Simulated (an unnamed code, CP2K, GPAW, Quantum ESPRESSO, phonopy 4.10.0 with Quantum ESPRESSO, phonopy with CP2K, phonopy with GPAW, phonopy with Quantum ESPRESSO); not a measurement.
# ZrO2 (Cubic zirconia): phonons from several programs

Aim: the phonons of ZrO2 (Cubic zirconia) from the forces of several programs and bases.

Method: DFT PBE, scalar-relativistic, plane waves, JTH PAW pseudopotentials (first level), in Quantum ESPRESSO 7.5.

The database entry behind the starting cell differs from later determinations by our own check (about 0.5 % short), so it need not match the best structure at ambient conditions.

## Step 1: The starting structure

It takes space group Fm-3m (No. 225, cubic). The conventional cell has a = 5.070 Å, b = 5.070 Å, c = 5.070 Å, α = 90.00°, β = 90.00°, γ = 90.00°. Nearest to Zr lie 8 O at 2.20 Å. O has 4 Zr at 2.20 Å nearest. Farther neighbours and most contacts between anions are not listed.

## Step 2: A first look

A cheap run with smearing and empty bands tells whether the crystal has a gap, which sets the smearing width and the k meshes later on.

This step: DFT PBE, scalar-relativistic, plane waves, PAW; PAW set soft_1 (unnamed code).

The input, input.yaml:

```yaml
crystal:
  lattice:
    - [-2.535, 0.0, 2.535]
    - [0.0, 2.535, 2.535]
    - [-2.535, 2.535, 0.0]
  atoms:
    - { symbol: Zr, position: [0.0, 0.0, 0.0] }
    - { symbol: O, position: [0.75, 0.75, 0.75] }
    - { symbol: O, position: [0.25, 0.25, 0.25] }
kpoints:
  mp_grid: { grid: [6, 6, 6] }
hamiltonian:
  xc: pbe
  pseudopotentials: { kind: paw, paw: { folder: soft_1 } }
scf:
  occupations: { method: gaussian, width: 0.1 }
output:
  forces: true
  stress: true
  eigenvalues: true
```

Started as:

```
$ dft run input.yaml --threads 4 --pin off --max-ram 17408MiB --backend cpu --events-out ev --progress --plain --runs-dir out
```

Numbers of over 12 decimals in the logs are rounded to 6 here.

What it wrote:

```text
Engine: dft, aarch64-unknown-linux-gnu
Pseudopotentials: kind: paw
Pseudopotential: Zr, paw, valence charge 12, recommended cutoff 420 eV (normal), soft_1/Zr.paw
Pseudopotential: O, paw, valence charge 6, recommended cutoff 420 eV (normal), soft_1/O.paw
Functional definition: PBE
  parameter kappa = 0.804
  parameter beta = 0.066725
  exchange = pbe_x(kappa = kappa, mu = beta*pi^2/3)
  correlation = pbe_c(beta = beta)
Crystal: 3 atoms, lattice volume = 32.581 Å³
Basis set: ecut = 420 eV, 609 PW (Γ), exchange–correlation on 48×48×48 points (8 copies of the dense FFT grid, shifted against one another)
Bands: 16, of which v1, the nominal top of the filled ones, is band 12 counted from 1 (11 counted from 0)
Symmetry: 48 space group operations
Space group: Fm-3m (ITA 225), of the structure as read, at distance tolerance 3.2e-5 Å
k-points: 16 of 216
Non-local potential: Zr, projectors of the file, l = 0: 3, l = 1: 2, l = 2: 2, l = 3: 1
[...]
E_ewald      = -1845.751294
  E_smearing   = -0.000000  (= −TS)
  E_closure    = -0.000000  (closes the sum)
  Σ components = -5323.835838   (vs F -5323.835838, Δ=0.00e0)
--- Forces (eV/Å), atoms counted from 1 ---
  atom   1  Zr     0.00000000     0.00000000    -0.00000000
  atom   2  O      0.00000000     0.00000000     0.00000000
  atom   3  O      0.00000000     0.00000000     0.00000000
  max |Σ_I F_I| component: 5.78e-18 eV/Å
--- Stress (GPa, compression-positive) ---
        6.754355       0.000000       0.000000
        0.000000       6.754355      -0.000000
       -0.000000       0.000000       6.754355
  P = ⅓ Tr σ = 6.7544 GPa (67.544 kbar)
--- Band table (eV; the first three rows and the last of 16) ---
  k-point 0: bands = [... 8 lower, 6.9944, 11.7582, 11.7582, 11.7582, 15.6898, 15.6898, 18.9596, 21.8023]
  k-point 1: bands = [... 8 lower, 7.7208, 11.1552, 11.3070, 11.3070, 16.1419, 16.1419, 19.5614, 21.1292]
  k-point 2: bands = [... 8 lower, 9.1103, 10.2120, 10.7583, 10.7583, 16.4663, 16.4663, 18.6925, 20.9509]
  k-point 15: bands = [... 8 lower, 9.5015, 10.3167, 10.8617, 12.1441, 16.5666, 17.0441, 18.4184, 19.0752]
[key lines of the parts left out:]
SCF converged after 6 iterations
Free energy (F): -5323.835838 eV
Fermi energy:    13.992620 eV
```

Wall time 0.37 s (4 threads of Arm Neoverse V1, shared host); peak memory 0.27 GiB.

Worked out from the results:

```
pressure          : 6.754 GPa
gap on the k-mesh : 3.396 eV
volume per atom   : 10.86 Å³
```

A gap of 3.4 eV opens on this mesh, so the crystal is taken as an insulator; the start stands at 6.8 GPa.

## Step 3: The level's own cell, Quantum ESPRESSO PBE

A level has its own equilibrium cell, which is sought here; levels that aren't relaxed below take the first one's cell. Plane waves with JTH PAW potentials: the basis doesn't move with the atoms and converges with the cutoff.

This step: DFT PBE, scalar-relativistic, plane waves, JTH PAW pseudopotentials (Quantum ESPRESSO 7.5).

The input, relax.py:

```python
import os
import numpy as np
from ase.io import read, write
from ase.calculators.espresso import Espresso, EspressoProfile
from ase.constraints import FixSymmetry
from ase.optimize import BFGS
from ase.filters import FrechetCellFilter

def calculator(label):
    return Espresso(profile=EspressoProfile(command='mpirun -n 4 pw.x -nk 4', pseudo_dir=os.path.abspath('pseudo')), directory=label,
                    pseudopotentials={'Zr': 'Zr.upf', 'O': 'O.upf'}, kpts=(6, 6, 6),
                    input_data=dict(ecutwfc=68.0, ecutrho=340.0, occupations='smearing', smearing='gaussian', degauss=0.002, conv_thr=1e-10,
                                    mixing_beta=0.7, electron_maxstep=200, tprnfor=True, tstress=True))

atoms = read('POSCAR')
atoms.set_constraint(FixSymmetry(atoms, symprec=1e-3))
atoms.calc = calculator('relax')
opt = BFGS(FrechetCellFilter(atoms), trajectory='relax.traj')
if not opt.run(fmax=0.002, steps=80):
    raise RuntimeError('relaxation not converged')
print('cell', atoms.cell.cellpar().round(4), 'volume per atom', round(atoms.get_volume() / len(atoms), 4))
```

The input, POSCAR:

```
Zr O 
 1.0000000000000000
    -2.5350000000000001    0.0000000000000000    2.5350000000000001
     0.0000000000000000    2.5350000000000001    2.5350000000000001
    -2.5350000000000001    2.5350000000000001    0.0000000000000000
 Zr  O  
   1   2
Direct
 -0.0000000000000000  0.0000000000000000 -0.0000000000000000
  0.7500000000000000  0.7500000000000000  0.7500000000000000
  0.2500000000000000  0.2500000000000000  0.2500000000000000
```

Started as:

```
$ python relax.py
```

What it wrote:

```text
[clock times left out]
Step          Energy          fmax
BFGS:    0    -5319.868311        0.417317
BFGS:    1    -5319.875051        0.314265
BFGS:    2    -5319.884754        0.008683
BFGS:    3    -5319.884761        0.000164
cell [ 3.6146  3.6146  3.6146 60.     60.     60.    ] volume per atom 11.1315
```

The steps of the relaxation:

```
step  energy less that of the first step (eV)  volume (Å³)
   1                                   0.0000        32.58
   2                                  -0.0067        32.78
   3                                  -0.0164        33.38
   4                                  -0.0165        33.39
```

```
conventional cell, symmetrised  before  after  change
                         a (Å)   5.070  5.112  +0.8 %
                         b (Å)   5.070  5.112  +0.8 %
                         c (Å)   5.070  5.112  +0.8 %
              volume (Å³/atom)   10.86  11.13  +2.5 %
```

Final coordinates:

```cif
data_structure
_symmetry_space_group_name_H-M 'P 1'
_symmetry_Int_Tables_number 1
_cell_length_a 3.6146
_cell_length_b 3.6146
_cell_length_c 3.6146
_cell_angle_alpha 60.000
_cell_angle_beta 60.000
_cell_angle_gamma 60.000
_cell_volume 33.39
loop_
_atom_site_label
_atom_site_type_symbol
_atom_site_fract_x
_atom_site_fract_y
_atom_site_fract_z
_atom_site_occupancy
Zr1 Zr 0.00000 0.00000 0.00000 1
O2 O 0.75000 0.75000 0.75000 1
O3 O 0.25000 0.25000 0.25000 1
```

Worked out from the results:

| Property | Result |
| --- | --- |
| volume per atom | 11.13 Å³ |

The cutoff is raised for this step, since the stress converges more slowly than the forces and a low one would shrink the cell.

## Step 4: Forces on displaced supercells, Quantum ESPRESSO PBE (own cell)

Moving one atom of a 2×2×2 supercell by 0.02 Å and reading all forces gives a row of force constants; symmetry keeps the number of cells small.

The input, forces.py:

```python
import os
import numpy as np
from ase.io import read, write
from ase.calculators.espresso import Espresso, EspressoProfile
from glob import glob

def calculator(label):
    return Espresso(profile=EspressoProfile(command='mpirun -n 4 pw.x -nk 4', pseudo_dir=os.path.abspath('pseudo')), directory=label,
                    pseudopotentials={'Zr': 'Zr.upf', 'O': 'O.upf'}, kpts=(3, 3, 3),
                    input_data=dict(ecutwfc=50.0, ecutrho=250.0, occupations='smearing', smearing='gaussian', degauss=0.002, conv_thr=1e-10,
                                    mixing_beta=0.7, electron_maxstep=200, tprnfor=True, tstress=False))

forces = []
for name in sorted(glob('POSCAR-*')):
    atoms = read(name, format='vasp')
    atoms.calc = calculator(name.replace('POSCAR', 'disp'))
    forces.append(atoms.get_forces())
    print(name, 'energy', round(atoms.get_potential_energy(), 6), 'eV  largest force', round(float(abs(forces[-1]).max()), 5), 'eV/A', flush=True)
np.save('forces.npy', np.array(forces))
```

The input, POSCAR:

```
Zr O 
 1.0000000000000000
    -2.5559225000000017    0.0000000000000000    2.5559225000000021
     0.0000000000000000    2.5559225000000021    2.5559225000000017
    -2.5559225000000017    2.5559225000000021    0.0000000000000000
 Zr  O  
   1   2
Direct
  0.0000000000000000  0.0000000000000000 -0.0000000000000000
  0.7500000000000000  0.7499999999999999  0.7500000000000001
  0.2500000000000000  0.2500000000000000  0.2500000000000000
```

The input, displace.py:

```python
import phonopy
from phonopy.interface.calculator import read_crystal_structure, write_supercells_with_displacements

cell, info = read_crystal_structure('POSCAR', interface_mode='vasp')
ph = phonopy.Phonopy(cell, supercell_matrix=[2, 2, 2], primitive_matrix='P')
ph.generate_displacements(distance=0.02)
write_supercells_with_displacements('vasp', ph.supercell, ph.supercells_with_displacements)
ph.save('phonopy_disp.yaml')
print(len(ph.supercells_with_displacements), 'displaced supercells of', len(ph.supercell), 'atoms')
```

Started as:

```
$ python displace.py
$ python forces.py
```

What it wrote:

```text
POSCAR-001 energy -42558.68317 eV  largest force 0.18161 eV/A
POSCAR-002 energy -42558.683396 eV  largest force 0.16548 eV/A
```

The largest force components lie between 0.17 and 0.18 eV/Å. The forces are taken at 50 Ry, well under the cutoff of the relaxation, so they carry a larger basis error.

## Step 5: From forces to phonons, Quantum ESPRESSO PBE (own cell)

Forces over shifts give the constants, symmetry fills in the rest, and the drift of the forces is removed so that the acoustic modes vanish at Γ. Only wavevectors that fit the supercell are exact.

The input, phonons.py:

```python
import numpy as np
import phonopy

ph = phonopy.load('phonopy_disp.yaml', produce_fc=False, is_nac=False)
f = np.load('forces.npy')
ph.forces = f - f.mean(axis=1, keepdims=True)
ph.produce_force_constants()
ph.symmetrize_force_constants()
ph.run_mesh([2, 2, 2], is_gamma_center=True)
for q, w, x in zip(ph.mesh.qpoints, ph.mesh.weights, ph.mesh.frequencies):
    print('q', np.round(q, 4), 'weight', w, 'THz', np.round(x, 3))
ph.run_mesh([15, 15, 15], is_gamma_center=True)
ph.run_thermal_properties(temperatures=[100, 300], cutoff_frequency=0.05)
for t, F, S, C in zip(*ph.thermal_properties.thermal_properties):
    print(f'T {t:.0f} K  F {F:.3f} kJ/mol  S {S:.3f} J/K/mol  Cv {C:.3f} J/K/mol')
```

Started as:

```
$ python phonons.py
```

What it wrote:

```text
q [0. 0. 0.] weight 1 THz [-0.     0.     0.     6.586  6.586  6.586 16.493 16.493 16.493]
q [-0.5  0.   0. ] weight 4 THz [ 3.229  3.229  7.198 11.355 11.355 14.53  14.53  14.823 16.938]
q [-0.5 -0.5  0. ] weight 3 THz [-6.61   3.443  3.443  8.405  8.405 10.308 16.071 16.071 19.911]
T 100 K  F 17.784 kJ/mol  S 14.109 J/K/mol  Cv 22.824 J/K/mol
T 300 K  F 10.355 kJ/mol  S 58.679 J/K/mol  Cv 57.815 J/K/mol
```

Worked out from the results:

| Item | Value |
| --- | --- |
| share of modes beyond 3i cm⁻¹ on the dense interpolated mesh | 0.0113 |
| lowest frequency on the path | -220.5 cm⁻¹ |
| highest optical zone-centre mode (no LO-TO term) | 550.2 cm⁻¹ |
| lowest optical zone-centre mode | 219.7 cm⁻¹ |
| lowest mode on the q mesh (acoustic ones at the zone centre apart) | -220.5 cm⁻¹ |

No LO-TO term; unit eigenvectors of the mass-weighted matrix. The modes at Γ (shares of kinetic energy by element, %):

```
mode  frequency (cm⁻¹)  symmetry  Zr %  O %
   1               0.0       T1u    74   26
   2               0.0       T1u    74   26
   3               0.0       T1u    74   26
   4             219.7       T1u    26   74
   5             219.7       T1u    26   74
   6             219.7       T1u    26   74
   7             550.2       T2g     0  100
   8             550.2       T2g     0  100
   9             550.2       T2g     0  100
```

Displacements in mode 6 (219.7 cm⁻¹), the largest set to 1:
```
Zr1 -0.35  0.30 -0.26
O2   1.00 -0.86  0.74
O3   1.00 -0.86  0.74
```

Displacements in mode 9 (550.2 cm⁻¹), the largest set to 1:
```
Zr1  0.00  0.00  0.00
O2   0.61  0.13 -1.00
O3  -0.61 -0.13  1.00
```

Frequencies (cm⁻¹) at each irreducible wavevector; negative means imaginary. Frequencies by wavevector:

```
q (fractions)  star  mode 1  mode 2  mode 3  mode 4  mode 5  mode 6  mode 7  mode 8  mode 9
        0 0 0     1       0       0       0   219.7   219.7   219.7   550.2   550.2   550.2
     -0.5 0 0     4   107.7   107.7   240.1   378.8   378.8   484.7   484.7   494.4     565
  -0.5 -0.5 0     3  -220.5   114.8   114.8   280.4   280.4   343.8   536.1   536.1   664.1
```

Phonopy, no LO-TO term. Phonon branches along the path, in cm⁻¹:

```
    point  branch 1  branch 2  branch 3  branch 4  branch 5  branch 6  branch 7  branch 8  branch 9
        Γ         0         0         0       220       220       220       550       550       550
  halfway        61        61       249       276       276       371       502       553       553
        X      -220       115       115       280       280       344       536       536       664
  halfway      -190       115       142       285       294       336       533       540       658
        U       -72       114       192       290       302       351       522       548       641
jump to K       -72       114       192       290       302       351       522       548       641
  halfway        97       107       214       274       391       446       452       495       573
        Γ         0         0         0       220       220       220       550       550       550
  halfway        94        94       180       318       318       390       510       510       549
        L       108       108       240       379       379       485       485       494       565
  halfway       108       194       223       282       308       434       475       579       586
        W       109       153       167       253       253       441       441       611       614
  halfway      -157       112       168       256       312       346       512       562       651
        X      -220       115       115       280       280       344       536       536       664
```

The phonon branches as a text plot (rows in cm⁻¹):

```
    646 |          *********                                *****
    609 |        **         ***                        *****
    572 |    **                *****           ********     ***
    535 |****  ***************    *************    **         ***
    498 |   *  *          *** *****         **********      **
    461 |    **              *****            **  *** **** *
    425 |     *              * * *           *       *******
    388 |    * *          *** * *           *   ****        *
    351 |          *******  **   **        * ***   **        ****
    314 |   *   ***     ****      **      * *        **      **
    277 |  *  **************  **** **    ***          ***  ** ***
    240 | **** *            ****  ***** **     ************* *
    203 |*    *  *        **    **     *     **       ****  *
    167 |    *          **  ***   *        **        *  **** **
    130 |   *       ********** *   *      *       ***      * ****
     93 |  *     ***      **  *******    ********************
     56 | *  ****                ** *** **
     19 | ***                      ****
    -18 |*                             *                    *
    -55 |
    -91 |                *
   -128 |                                                    *
   -165 |          *    *                                     *
   -202 |           ****                                       **
         Γ           X  U|K            Γ         L        W     X
```

The phonon density of states has structure finer than the step of the table below, so its rows give means over 50 cm⁻¹, whole bins alone (the curve runs from -225 to 693 cm⁻¹). Peaks (cm⁻¹: height): O 282.9: 0.0199, 433.1: 0.0120, 554.3: 0.0317; Zr 109.7: 0.0459, 231.0: 0.0149.

Phonopy on the run's constants, 19x19x19 mesh, Gaussian sigma 6.6 cm-1. Phonon density of states against wavenumber; means over each step; values in 1/cm⁻¹/cell:

```
wavenumber (cm⁻¹)        O       Zr
             -200   3.7e-4        0
             -150   6.5e-4        0
             -100   6.7e-4   3.5e-6
              -50   3.1e-4   3.5e-6
                0   5.8e-5   8.7e-5
               50   8.1e-4  0.00263
              100  0.00183   0.0235
              150  0.00257  0.00764
              200  0.00323  0.00729
              250  0.00878   0.0103
              300   0.0151  0.00579
              350   0.0113  0.00163
              400  0.00916   4.2e-4
              450  0.00997   3.5e-4
              500   0.0159   1.4e-4
              550   0.0243   1.6e-4
              600   0.0117   4.8e-5
              650  0.00335   4.2e-6
```

The thermal lines of the log leave the imaginary modes out and are not taken as results.

The lowest mode on the 2×2×2 mesh, acoustic ones at Γ apart, is imaginary, 220i cm⁻¹.

## Step 6: The level's own cell, GPAW PBE

A level has its own equilibrium cell, which is sought here; levels that aren't relaxed below take the first one's cell. Plane waves don't move with the atoms and converge with the cutoff; the PAW setups add fixed atomic parts.

This step: DFT PBE, scalar-relativistic, plane waves, GPAW PAW setups (GPAW 26.7.0).

The input, relax.py:

```python
import os
import numpy as np
from ase.io import read, write
from gpaw import GPAW, PW, FermiDirac
from ase.constraints import FixSymmetry
from ase.optimize import BFGS
from ase.filters import FrechetCellFilter

def calculator(label):
    return GPAW(mode=PW(850), xc='PBE', kpts={'size': (6, 6, 6), 'gamma': True}, occupations=FermiDirac(0.01),
                convergence={'forces': 1e-4, 'density': 1e-7}, maxiter=200, txt=label + '.txt')

atoms = read('POSCAR')
atoms.set_constraint(FixSymmetry(atoms, symprec=1e-3))
atoms.calc = calculator('relax')
opt = BFGS(FrechetCellFilter(atoms), trajectory='relax.traj')
if not opt.run(fmax=0.002, steps=80):
    raise RuntimeError('relaxation not converged')
print('cell', atoms.cell.cellpar().round(4), 'volume per atom', round(atoms.get_volume() / len(atoms), 4))
```

POSCAR is that of step 4.

Started as:

```
$ mpirun -n 4 gpaw python relax.py
```

What it wrote:

```text
[clock times left out]
Step          Energy          fmax
BFGS:    0      -28.007633        0.085838
BFGS:    1      -28.007890        0.065980
BFGS:    2      -28.008251        0.000579
cell [ 3.6082  3.6082  3.6082 60.     60.     60.    ] volume per atom 11.0726
cell [ 3.6082  3.6082  3.6082 60.     60.     60.    ] volume per atom 11.0726
cell [ 3.6082  3.6082  3.6082 60.     60.     60.    ] volume per atom 11.0726
cell [ 3.6082  3.6082  3.6082 60.     60.     60.    ] volume per atom 11.0726
```

Relaxation path:

```
step  energy less that of the first step (eV)  volume (Å³)
   1                                   0.0000        33.39
   2                                  -0.0003        33.35
   3                                  -0.0006        33.22
```

```
conventional cell, symmetrised  before  after  change
                         a (Å)   5.112  5.103  -0.2 %
                         b (Å)   5.112  5.103  -0.2 %
                         c (Å)   5.112  5.103  -0.2 %
              volume (Å³/atom)   11.13  11.07  -0.5 %
```

Final coordinates:

```cif
data_structure
_symmetry_space_group_name_H-M 'P 1'
_symmetry_Int_Tables_number 1
_cell_length_a 3.6082
_cell_length_b 3.6082
_cell_length_c 3.6082
_cell_angle_alpha 60.000
_cell_angle_beta 60.000
_cell_angle_gamma 60.000
_cell_volume 33.22
loop_
_atom_site_label
_atom_site_type_symbol
_atom_site_fract_x
_atom_site_fract_y
_atom_site_fract_z
_atom_site_occupancy
Zr1 Zr 0.00000 0.00000 0.00000 1
O2 O 0.75000 0.75000 0.75000 1
O3 O 0.25000 0.25000 0.25000 1
```

Numbers from this step:

```yaml
volume_per_atom: 11.07 Å³
```

Its volume is 0.5 % below that of the first level. The cutoff is raised for this step, since the stress converges more slowly than the forces and a low one would shrink the cell.

(Continued in part 2 of 4.)

[Host names and launcher messages were left out of these logs when they were recorded.]

[Logs are printed without paths, hosts, clocks, repeated set-up lines and the standing remarks that a program may print on its own settings, such as how far it seeks lower states.]

[Hosts, paths, dates, database ids (printed as entryN), source tags and the programs' standing remarks are cut or masked in the printed files.]
